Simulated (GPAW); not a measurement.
Consider KAgF3 (Cmmm).

```xyz
5
Lattice="3.0930 -3.1350 0.0000 3.0930 3.1350 0.0000 0.0000 0.0000 4.1500" Properties=species:S:1:pos:R:3 pbc="T T T"
Ag    3.0930    0.0000    0.0000
K     0.0000    0.0000    2.0750
F     3.0930    0.0000    2.0750
F     1.5465    1.5675    0.0000
F     1.5465   -1.5675    0.0000
```

Absorber: atom 2, with 8 F at 3.03 Å, 2 F at 3.09 Å and 2 F at 3.13 Å (distorted cuboctahedral, site symmetry mmm). Method: GPAW, LDA, excited-electron core hole (neutral cell), 20-atom cell with 7.4 Å between holes, 4×4×4 k points, dipole transitions, Gaussian full width 0.9 eV up to 4 eV, rising linearly to 3.5 eV at 25 eV.

Q: Where do the maxima of the K K edge fall?

Main maxima up to 30 eV above the zero (height): 5.1 eV (1.66), 8.8 eV (2.46), 18.2 eV (1.02), 23.3 eV (1.03) and 29.7 eV (1.99). A K edge sees empty p states on the absorber. The total-energy difference is 3610.33 eV. One term is added: -19.73 eV, since the hole is spin-paired here and a spin-polarised one costs that much less in the free atom (computed apart). The photon energy is then 3590.60 eV. The tabulated edge of the element is 3608.4 eV. The functional leaves an error in such absolute values: in the free atom LDA prices this hole 11.1 eV below PBE (computed apart), and PBE is itself good to a few eV.

The K K spectrum (energy from the lowest empty level; intensity scaled to a mean of 1 over the first 20 eV; polarised curves are means over the symmetry-equivalent atoms):

```tsv
E (eV)	isotropic	ε ∥ x	ε ∥ y	ε ∥ z
-2.0	0.00	0.00	0.00	0.00
-1.5	0.00	0.00	0.00	0.00
-1.0	0.00	0.00	0.00	0.00
-0.5	0.00	0.00	0.00	0.00
0.0	0.00	0.00	0.00	0.00
0.5	0.00	0.00	0.00	0.00
1.0	0.00	0.00	0.00	0.00
1.5	0.01	0.01	0.01	0.01
2.0	0.02	0.03	0.02	0.02
2.5	0.04	0.05	0.04	0.04
3.0	0.10	0.11	0.11	0.09
3.5	0.40	0.42	0.41	0.36
4.0	0.89	0.92	0.91	0.83
4.5	1.38	1.38	1.37	1.38
5.0	1.65	1.55	1.55	1.85
5.5	1.57	1.45	1.47	1.80
6.0	1.46	1.35	1.44	1.60
6.5	1.67	1.58	1.74	1.67
7.0	1.76	1.78	1.90	1.60
7.5	1.81	1.94	1.97	1.51
8.0	2.07	2.35	2.31	1.56
8.5	2.40	2.76	2.68	1.75
9.0	2.42	2.69	2.61	1.95
9.5	2.18	2.26	2.21	2.08
10.0	1.99	1.91	1.88	2.18
10.5	1.85	1.68	1.64	2.24
11.0	1.65	1.42	1.36	2.17
11.5	1.35	1.12	1.05	1.87
12.0	1.02	0.84	0.78	1.44
12.5	0.76	0.64	0.60	1.05
13.0	0.59	0.51	0.48	0.78
13.5	0.46	0.41	0.39	0.57
14.0	0.35	0.33	0.32	0.39
14.5	0.27	0.29	0.28	0.25
15.0	0.26	0.30	0.30	0.19
15.5	0.33	0.38	0.40	0.19
16.0	0.46	0.54	0.57	0.27
16.5	0.64	0.73	0.76	0.42
17.0	0.82	0.91	0.92	0.62
17.5	0.95	1.02	1.01	0.82
18.0	1.01	1.05	1.02	0.97
18.5	1.01	1.01	0.97	1.05
19.0	0.96	0.94	0.91	1.04
19.5	0.91	0.87	0.86	0.98
20.0	0.86	0.84	0.85	0.91
20.5	0.85	0.83	0.86	0.85
21.0	0.86	0.85	0.89	0.84
21.5	0.90	0.88	0.94	0.86
22.0	0.95	0.92	0.99	0.92
22.5	0.99	0.96	1.03	0.99
23.0	1.02	0.97	1.04	1.06
23.5	1.02	0.96	1.02	1.09
24.0	1.00	0.93	0.99	1.08
24.5	0.96	0.91	0.96	1.02
25.0	0.94	0.91	0.96	0.94
25.5	0.94	0.94	1.00	0.88
26.0	0.99	1.03	1.09	0.85
26.5	1.09	1.15	1.23	0.88
27.0	1.23	1.32	1.40	0.99
27.5	1.41	1.50	1.58	1.16
28.0	1.61	1.69	1.76	1.37
28.5	1.78	1.85	1.91	1.59
29.0	1.92	1.97	1.99	1.79
29.5	1.99	2.03	2.01	1.93
30.0	1.98	2.01	1.94	1.98
30.5	1.89	1.92	1.82	1.94
31.0	1.76	1.78	1.66	1.83
31.5	1.59	1.62	1.48	1.67
32.0	1.41	1.45	1.30	1.49
```

The primitive cell holds an odd number of electrons, so a spin-paired run has to come out metallic; that is right for a metal, but some such compounds are magnetic or distorted insulators. The mesh is coarse (0.26 Å⁻¹ between points), so small maxima may be mesh ripples. Lifetime broadening is put in by hand, and intensities beyond about 20 eV depend on it and on the partial waves. The structure is a published determination, not relaxed.

Run times and hardware (GPAW, LDA, KAgF3, cutoff 500 eV), all on 4 MPI ranks of Arm Neoverse V2, shared host:

| run | atoms | k-mesh | spectrum's k-mesh | empty bands | core hole | wall time |
| --- | --- | --- | --- | --- | --- | --- |
| SCF | 5 | 6×6×6 | – | – | – | 16 s |
| core-level spectrum | 20 | 3×3×3 | 4×4×4 | 194 | XCH | 8.4 min |

[Banner, clock and machine lines of the logs are left out without a mark of their own.]

[Logs are printed without paths, hosts, clocks, repeated set-up lines and the standing remarks that a program may print on its own settings, such as how far it seeks lower states.]

[Hosts, paths, dates, database ids (printed as entryN), source tags and the programs' standing remarks are cut or masked in the printed files.]

[Lists of maxima count a maximum above −3 eV only where it reaches 4 % of the highest in the window and stands out from its surroundings by 2 % of it (1.5 % where it reaches 55 %); shoulders and weaker maxima are passed over, and of the rest the first, up to two pre-edge ones and the few strongest are named.]
